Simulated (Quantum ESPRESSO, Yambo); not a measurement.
# Excitons of LiBr (Fm-3m) on ever denser meshes, part 2 of 3

Wanted: excitons and ε₂ of LiBr (Fm-3m), with cost.

Quantum ESPRESSO 7.5 and Yambo 5.3.0; PBE and many-body steps on it, plane waves. Known limits of the many-body steps: not at the basis limit; no spin-orbit coupling in some runs; coarse k mesh; bindings not settled in the k mesh.

So far. Step 4 (Screening and self-energy, 4×4×4 mesh, 104 bands …): The gap on the mesh goes from 4.94 eV to 7.83 eV, a correction of +2.90 eV. Step 5 (Empty states on the mesh, 4×4×4 mesh, 38 bands): On this mesh the gap is 4.761 eV.

## 7. Excitons

Light makes an electron and a hole together. The Bethe-Salpeter equation adds their screened attraction and their exchange, in a window of bands around the gap.

This step: Bethe-Salpeter equation on PBE with a scissors shift with spin-orbit coupling, plane waves, norm-conserving pseudopotentials.

File bse3.in:

```
optics
bss
bse
em1s
dipoles
rim_cut
RandQpts= 1000000
RandGvec= 1 RL
Chimod= "HARTREE"
BSKmod= "SEX"
BSEmod= "resonant"
BSSmod= "d"
BSENGexx= 20 Ry
BSENGBlk= 4 Ry
% BSEQptR
 1 | 1 |
%
% BSEBands
 15 | 22 |
%
% BEnRange
 0 | 10 | eV
%
% BDmRange
 0.1 | 0.1 | eV
%
BEnSteps= 101
% BLongDir
 1 | 0 | 0 |
%
% BndsRnXs
 13 | 38 |
%
NGsBlkXs= 4 Ry
% LongDrXs
 1 | 1 | 1 |
%
% KfnQP_E
 2.896 | 1.0 | 1.0 |
%
WRbsWF
FFTGvecs= 34 Ry
```

Run with:

```console
$ OMP_NUM_THREADS=2 mpirun -n 2 yambo -F bse3.in -J bse3 -C bse3 > bse3.log
```

The log of the run:

```text
 Yambo, version 5.3.0

 [02] CORE Variables Setup
 =========================

  [... cell, symmetries and grids as in the set-up ...]

  [02.05] Energies & Occupations
  ==============================

  [X] === General ===
  [X] Electronic Temperature                        :  0.000000  0.000000 [eV K]
  [X] Bosonic    Temperature                        :  0.000000  0.000000 [eV K]
  [X] Finite Temperature mode                       : no
  [X] El. density                                   :  0.48050E+24 [cm-3]
  [X] Fermi Level                                   :  3.868825 [eV]

  [X] === Gaps and Widths ===
  [X] Conduction Band Min                           :  4.761196 [eV]
  [X] Valence Band Max                              :  0.000000 [eV]
  [X] Filled Bands                                  :  20
  [X] Empty Bands                                   :   21   38
  [X] Direct Gap                                    :  4.761196 [eV]
  [X] Direct Gap localized at k                     :  1
  [X] Indirect Gap                                  :  4.761196 [eV]
  [X] Indirect Gap between kpts                     :  1  1
  [X] Last valence band width                       :  1.288414 [eV]
  [X] 1st conduction band width                     :  3.071306 [eV]

 [03] Transferred momenta grid and indexing
 ==========================================

 [BZ sampling] Q-grid is User defined and/or read from the database

 IBZ Q-points                                      :   8
 BZ  Q-points                                      :   64

 K/Q-points units:
 rlu = crystal or reduced units; cc = cartesian coordinates; iku = interal k-units

 Q [1]          [rlu]:  0.000000  0.000000  0.000000
 Q [2]          [rlu]: -0.97745E-17 -0.97745E-17  0.25000
 Q [3]          [rlu]:  0.19549E-16  0.19549E-16 -0.50000
 Q [4]          [rlu]:  0.12908E-17  0.25000      0.25000
 Q [5]          [rlu]:  0.21767E-16  0.25000      0.50000
 Q [6]          [rlu]:  0.19549E-16  0.25000     -0.25000
 Q [7]          [rlu]: -0.25816E-17 -0.50000     -0.50000
 Q [8]          [rlu]:  0.250000 -0.500000 -0.250000

  [03.01] X + BSE indexes
  =======================

   [03.01.01] Sigma indexes
   ========================

 [04] Coloumb potential Random Integration (RIM)
 ===============================================

  [04.01] RIM initialization
  ==========================

  * Diagonal components only detected *

  8 x (sBL volume)        :  0.110387 [a.u.]
  sBZ random points       :  1000000
  Points outside the sBZ  :   7968281
  RL volume               :  0.883094 [a.u.]
  Integrated volume       :  0.886609 [a.u.]

  [04.02] RIM integrals
  =====================

  Gamma point sphere radius             :  0.087014 [a.u.]
  Points outside the sphere             :   800476
  [Int_sBZ(q=0) 1/q^2]*(Vol_sBZ)^(-1/3) =:  7.776341
                                 should be <:  7.795600

  Summary of Coulomb integrals for non-metallic bands |Q|[au] RIM/Bare

  Q [1] 0.100000E-4 0.997530 * Q [2] 0.261708 1.068455
  Q [4] 0.302194 1.066792 * Q [6] 0.427367 1.029758
  Q [5] 0.501132 1.022667 * Q [3] 0.523415 1.020719
  Q [7] 0.604388 1.017590 * Q [8] 0.675726 1.014588

 [05] External/Internal QP corrections
 =====================================

 [QP_apply] Action to be applied: USER defined scissor

  [05.01]  QP corrections report
  ==============================

  [K+QP] === General ===
  [K+QP] Electronic Temperature                     :  0.000000  0.000000 [eV K]
  [K+QP] Bosonic    Temperature                     :  0.000000  0.000000 [eV K]
  [K+QP] Finite Temperature mode                    : no
  [K+QP] El. density                                :  0.48050E+24 [cm-3]
  [K+QP] Fermi Level                                :  0.000000 [eV]

  [K+QP] === Gaps and Widths ===
  [K+QP] Conduction Band Min                        :  7.657196 [eV]
  [K+QP] Valence Band Max                           :  0.000000 [eV]
  [K+QP] Filled Bands                               :  20
[...]
[K+QP] Indirect Gap                               :  7.657196 [eV]
  [K+QP] Indirect Gap between kpts                  :  1  1
  [K+QP] Last valence band width                    :  1.288414 [eV]
  [K+QP] 1st conduction band width                  :  3.071306 [eV]

  [coarse-grid] Minimum Bare Gap        [ev]:  4.761196
  [coarse-grid] Minimum Gap Correction  [ev]:  2.896000

  Eqp @ K [1]
  -59.65675 -59.65675 -59.65675 -59.65675 -58.57268 -58.57268 -58.57268 -58.57268
  -58.57101 -58.57101 -44.53041 -44.53041 -13.60679 -13.60679  -0.54436  -0.54436
  -0.108531E-6 -0.862482E-7 -0.459948E-7   0.00000      7.65720      7.65720      13.2327      13.2327
   13.23269  13.23269  13.24671  13.24672  14.93274  14.93274  14.98319  14.98319
   14.98319  14.98319  15.95204  15.95204  15.95204  15.95204
  Eqp @ K [2]
  -59.65674 -59.65674 -59.65672 -59.65672 -58.57268 -58.57268 -58.57264 -58.57264
  -58.57097 -58.57097 -44.52990 -44.52990 -13.38374 -13.38374  -1.88565  -1.88565
[...]
15.71613  15.71613  20.51773  20.51785  20.54928  20.54942
  Eqp @ K [3]
[...]
18.52189  18.52189  19.32712  19.32716  20.35794  20.35820
  Eqp @ K [4]
[...]
18.09767  18.09768  18.10748  18.10748  21.33291  21.33291
  Eqp @ K [5]
[...]
19.27523  19.27523  20.41265  20.41265  20.76276  20.76276
  [... 2 further k-points ...]
  Eqp @ K [8]
[...]
-58.57092 -58.57092 -44.52905 -44.52905 -12.95122 -12.95122  -2.47095  -2.47095
   -2.19402  -2.19402  -1.28841  -1.28841  10.72850  10.72850  11.29420  11.29420
   12.10939  12.10939  12.23944  12.23944  16.66819  16.66819  16.75613  16.75613
   20.12259  20.12259  20.37472  20.37472  23.78553  23.80328

 [06] Dipoles
 ============

  [06.01] Setup: observables and procedures
  =========================================

  [WARNING] [r,Vnl^pseudo] included in position and velocity dipoles.

  [WARNING] In case H contains other non local terms, these are neglected

 [07] Static Dielectric Matrix
 =============================

 [WR./bse3//ndb.em1s]------------------------------------------------------------
  Brillouin Zone Q/K grids (IBZ/BZ)                :    8   64    8   64
  RL vectors                                       :   965 [WF]
  Coulomb cutoff potential                         : none
  Electronic Temperature                           :  0.000000 [K]
  Bosonic    Temperature                           :  0.000000 [K]
  Static diel. fun.  energies                      : Perdew, Burke & Ernzerhof(X)+Perdew, Burke & Ernzerhof(C)
  wavefunctions                                    : Perdew, Burke & Ernzerhof(X)+Perdew, Burke & Ernzerhof(C)
  Global Gauge                                     : length
  X matrix size                                    :   51
  X band range                                     :   13   38
  X e/h energy range                               : -1.000000 -1.000000 [eV]
  X Time ordering                                  : T
  X Hxc Kernel                                     : HARTREE
  X Drude frequency                                :  0.000000  0.000000
  X poles                                          :  100.0000 [o/o]
  RL vectors in the sum                            :   965
  [r,Vnl] included                                 : yes
  Field direction                                  :  0.577350E-5  0.577350E-5  0.577350E-5
  BZ energy Double Grid                            : no
  BZ energy DbGd points                            : 0
  BZ Q point size factor                           : -1.000000
  X Optical Averaged directions                    : none

 [08] Bethe Salpeter Equation driver
 ===================================

  [08.01] Bethe Salpeter Equation @q1
  ===================================

   [08.01.01] Transition pre-analysis @q1
   ======================================

   [08.01.02] Transition Groups build-up @q1
   =========================================

   [BSK] Transition groups (total):  16
   [BSK] Size (resonant):   768
   [BSK]         (total):   768
   [BSK] N. of matrices :  1

   [08.01.03] Loading Dipoles @q1
   ==============================

   [08.01.04] Independent Particles properties @q1
   ===============================================

   ==========================================================

   [BSE] Exchange components :   459
   [BSE] Correlation components :   51  229

    [08.01.05.01] Screened interaction header I/O
    =============================================

    [08.01.05.02] Main kernel loop
    ==============================

    [08.01.05.03] Wave-Function Phases
    ==================================

    [BSE] WF phases found       :  18.48958 [o/o]

   [08.01.06] BSE solver(s) @q1
   ============================

   [08.01.07] Diago Solver @q1
   ===========================

 [11] Game Over & Game summary
```

Numbers from this step:

```
transitions in the window                                      : 768
direct gap of the transition levels                            : 7.657 eV
lowest state                                                   : 6.760 eV
first strong exciton (over a fiftieth of the strongest listed) : 6.793 eV
binding of the lowest state below the direct gap               : 0.8972 eV
Coulomb term of one mesh cell                                  : 0.8926 eV
```

The binding is 1.0 times the screened Coulomb term of one mesh cell (0.89 eV), so it is not shown settled.

The lowest state lies at 6.760 eV, 0.897 eV under the direct gap.

Lines within 3 meV are set at the lowest of them, and the highest group, which the list may cut short, is left out. Lines of the exciton spectrum (strongest = 100):

```csv
position (eV),lines merged,"strength, relative"
6.760,5,0.0
6.793,3,56
7.269,1,0.0
7.290,3,32
7.565,5,0.0
7.609,3,100
```

The ε₂ has structure finer than the step of the table below, so its rows give means over 0.5 eV, whole bins alone (the curve runs from 0 to 10 eV). Peaks (eV: height): BSE 6.80: 7.31, 7.60: 13.5, 7.90: 8.38, 9.20: 13.4; no electron-hole interaction 7.70: 1.67, 8.80: 7.40.

Field along x; broadening 0.1 eV; transition window only. Limits: finite bands, cutoff and mesh; coarse k mesh; exciton not shown settled in the k mesh. The ε₂ by photon energy; means over each step:

```csv
photon energy (eV),BSE,no electron-hole interaction
0.5,0.00963,0.00655
1.0,0.0111,0.00733
1.5,0.0129,0.00827
2.0,0.0152,0.00940
2.5,0.0182,0.0108
3.0,0.0222,0.0125
3.5,0.0277,0.0147
4.0,0.0359,0.0176
4.5,0.0486,0.0214
5.0,0.0703,0.0267
5.5,0.114,0.0346
6.0,0.240,0.0470
6.5,1.71,0.0700
7.0,3.74,0.133
7.5,7.60,0.834
8.0,5.68,0.832
8.5,1.28,3.00
9.0,5.74,6.06
9.5,3.85,1.72
```

## 8. Empty states on the mesh, 6×6×6 mesh, 38 bands

This step: Quantum ESPRESSO 7.5; DFT, PBE with spin-orbit coupling, plane waves, norm-conserving pseudopotentials.

File pw.in:

```
&control
  calculation = 'nscf'
  prefix = 'x'
  outdir = 'o'
  pseudo_dir = 'pseudo'
/
&system
  ibrav = 0
  nat = 2
  ntyp = 2
  ecutwfc = 76.0
  nbnd = 38
  force_symmorphic = .true.
  noncolin = .true.
  lspinorb = .true.
/
&electrons
  conv_thr = 1e-9
  electron_maxstep = 80
  diago_full_acc = .true.
  diago_thr_init = 5e-6
/
ATOMIC_SPECIES
  Li 6.94 Li.upf
  Br 79.904 Br.upf
CELL_PARAMETERS angstrom
  0.0000000000 2.7506500000 2.7506500000
  2.7506500000 0.0000000000 2.7506500000
  2.7506500000 2.7506500000 0.0000000000
ATOMIC_POSITIONS crystal
  Li 0.0000000000 0.0000000000 0.0000000000
  Br 0.5000000000 0.5000000000 0.5000000000
K_POINTS automatic
  6 6 6 0 0 0
```

Run with:

```console
$ OMP_NUM_THREADS=1 mpirun -n 4 pw.x -nk 4 -in pw.in > pw.out
```

The log of the run:

```text
[banner, memory and clock lines left out]
Program PWSCF v.7.5 starts

     Atomic positions and unit cell read from directory:
     o/x.save/

     Message from routine setup:
     using ibrav=0 with symmetry is DISCOURAGED, use correct ibrav instead

     G-vector sticks info

     bravais-lattice index     =            0
     lattice parameter (alat)  =       7.3510  a.u.
     unit-cell volume          =     280.8876 (a.u.)^3
     number of atoms/cell      =            2
     number of atomic types    =            2
     number of electrons       =        20.00
[...]
k = 0.1179 0.1179-0.1179 (  3122 PWs)   bands (ev):

[...]
16.4365  16.4365  19.6383  19.6383  19.6624  19.6624

          k = 0.2357 0.2357-0.2357 (  3136 PWs)   bands (ev):

[...]
3.3278   3.3278   3.6630   3.6630   9.5623   9.5623  12.2966  12.2966
    12.3007  12.3007  14.2123  14.2123  16.9877  16.9877  17.1724  17.1724
    17.1841  17.1841  22.6659  22.6659  23.3635  23.3636

          k =-0.3536-0.3536 0.3536 (  3142 PWs)   bands (ev):

     [... further k-points ...]

     highest occupied, lowest unoccupied level (ev):     3.8688    8.6300

     XML data file, pseudopotentials, collected wavefunctions
```

Wall time 7.9 s (4 MPI ranks); peak memory 0.31 GiB; 31 s of CPU time.

This step gave:

* gap: 4.761 eV
* k of the valence top: 0, 0, 0
* k of the conduction bottom: 0, 0, 0
* least direct gap: 4.761 eV
* k points computed: 16
* lowest point of the top converged band, above the valence top: 13.06 eV

On this mesh the gap is 4.761 eV.

## 9. Conversion and set-up

This step: Yambo 5.3.0; conversion and set-up on PBE with spin-orbit coupling, plane waves, norm-conserving pseudopotentials.

Run with:

```console
$ (cd o/x.save; p2y > p2y.log; mv SAVE ../..); yambo > setup.log
```

The log of the run:

```text
 Yambo, version 5.3.0

 [02] CORE Variables Setup
 =========================

  [02.01] Unit cells
  ==================

  Cell kind             :  FCC
  Atoms in the cell     :  Li  Br
  number of Li atoms    :  1
  number of Br atoms    :  1

  List of atomic masses
  Mass of Li    :  6.940000
  Mass of Br    :  79.90400

  List of atomic coordinates    : [cc]
  Li1       :  0.000000  0.000000  0.000000  order 1
  Br1       :  5.197975  5.197975  5.197975  order 2

  Alat factors          :  5.197975  5.197975  5.197975 [a.u.]
  Direct lattice volume :  280.8876 [a.u.]
[...]
Q [ 1]         [rlu]:  0.000000  0.000000  0.000000
 Q [ 2]         [rlu]: -0.25020E-16 -0.25020E-16  0.16667
 Q [ 3]         [rlu]: -0.50040E-16 -0.50040E-16  0.33333
[...]
Q [ 8]         [rlu]:  0.65472E-16  0.16667     -0.33333
 Q [ 9]         [rlu]: -0.54711E-17  0.16667     -0.16667
 Q [10]         [rlu]:  0.17211E-17  0.33333      0.33333
     [... 4 further rows ...]
 Q [15]         [rlu]:  0.166667  0.333333 -0.333333
 Q [16]         [rlu]:  0.166667 -0.500000 -0.333333

  [03.01] X indexes
  =================

   [03.01.01] Sigma indexes
   ========================

 [06] Game Over & Game summary
```

## 10. k mesh (6×6×6)

This step: Bethe-Salpeter equation on PBE with a scissors shift with spin-orbit coupling, plane waves, norm-conserving pseudopotentials.

bse5.in, as its differences from bse3.in of step 7:

```diff
@@ -18,3 +18,3 @@
 % BSEBands
- 15 | 22 |
+ 17 | 22 |
 %
```

Run with:

```console
$ OMP_NUM_THREADS=2 mpirun -n 2 yambo -F bse5.in -J bse5 -C bse5 > bse5.log
```

The log of the run:

```text
 Yambo, version 5.3.0

 [02] CORE Variables Setup
 =========================

  [... cell, symmetries and grids as in the set-up ...]

  [02.05] Energies & Occupations
  ==============================

  [X] === General ===
  [X] Electronic Temperature                        :  0.000000  0.000000 [eV K]
  [X] Bosonic    Temperature                        :  0.000000  0.000000 [eV K]
  [X] Finite Temperature mode                       : no
  [X] El. density                                   :  0.48050E+24 [cm-3]
  [X] Fermi Level                                   :  3.868825 [eV]

  [X] === Gaps and Widths ===
  [X] Conduction Band Min                           :  4.761196 [eV]
  [X] Valence Band Max                              :  0.000000 [eV]
  [X] Filled Bands                                  :  20
  [X] Empty Bands                                   :   21   38
  [X] Direct Gap                                    :  4.761196 [eV]
  [X] Direct Gap localized at k                     :  1
  [X] Indirect Gap                                  :  4.761196 [eV]
  [X] Indirect Gap between kpts                     :  1  1
  [X] Last valence band width                       :  1.278145 [eV]
  [X] 1st conduction band width                     :  2.739047 [eV]

 [03] Transferred momenta grid and indexing
 ==========================================

 [BZ sampling] Q-grid is User defined and/or read from the database

 IBZ Q-points                                      :  16
 BZ  Q-points                                      :  216

 K/Q-points units:
 rlu = crystal or reduced units; cc = cartesian coordinates; iku = interal k-units

 Q [ 1]         [rlu]:  0.000000  0.000000  0.000000
 Q [ 2]         [rlu]: -0.25020E-16 -0.25020E-16  0.16667
[...]
X matrix size                                    :   51
  X band range                                     :   13   38
  X e/h energy range                               : -1.000000 -1.000000 [eV]
  X Time ordering                                  : T
  X Hxc Kernel                                     : HARTREE
  X Drude frequency                                :  0.000000  0.000000
  X poles                                          :  100.0000 [o/o]
  RL vectors in the sum                            :   965
  [r,Vnl] included                                 : yes
  Field direction                                  :  0.577350E-5  0.577350E-5  0.577350E-5
  BZ energy Double Grid                            : no
  BZ energy DbGd points                            : 0
  BZ Q point size factor                           : -1.000000
  X Optical Averaged directions                    : none

 [08] Bethe Salpeter Equation driver
 ===================================

  [08.01] Bethe Salpeter Equation @q1
  ===================================

   [08.01.01] Transition pre-analysis @q1
   ======================================

   [08.01.02] Transition Groups build-up @q1
   =========================================

   [BSK] Transition groups (total):   32
   [BSK] Size (resonant):  1728
   [BSK]         (total):  1728
   [BSK] N. of matrices :  1

   [08.01.03] Loading Dipoles @q1
   ==============================

   [08.01.04] Independent Particles properties @q1
   ===============================================

   ==========================================================

   [BSE] Exchange components :   459
   [BSE] Correlation components :    51   331

    [08.01.05.01] Screened interaction header I/O
    =============================================

    [08.01.05.02] Main kernel loop
    ==============================

    [08.01.05.03] Wave-Function Phases
    ==================================

    [BSE] WF phases found       :  29.99132 [o/o]

   [08.01.06] BSE solver(s) @q1
   ============================

   [08.01.07] Diago Solver @q1
   ===========================

 [11] Game Over & Game summary
```

Numbers from this step:

```
transitions in the window                                      : 1728
direct gap of the transition levels                            : 7.657 eV
lowest state                                                   : 7.020 eV
first strong exciton (over a fiftieth of the strongest listed) : 7.042 eV
binding of the lowest state below the direct gap               : 0.6377 eV
Coulomb term of one mesh cell                                  : 0.6253 eV
```

The binding is 1.0 times the screened Coulomb term of one mesh cell (0.63 eV), so it is not shown settled.

The lowest state lies at 7.020 eV, 0.638 eV under the direct gap.

The window of bands is narrower than in the first exciton run, so this row is not like for like with it.

(Part 2 of 3 ends here.)

[Paths, hosts, dates, memory and timing lines, banners, echoed tables and standing remarks are left out of the program output.]

[Logs are printed without paths, hosts, clocks, repeated set-up lines and the standing remarks that a program may print on its own settings, such as how far it seeks lower states.]

[Runs of the session that timed out or met a known fault of the program may be left out.]

[Hosts, paths, dates, database ids (printed as entryN), source tags and the programs' standing remarks are cut or masked in the printed files.]
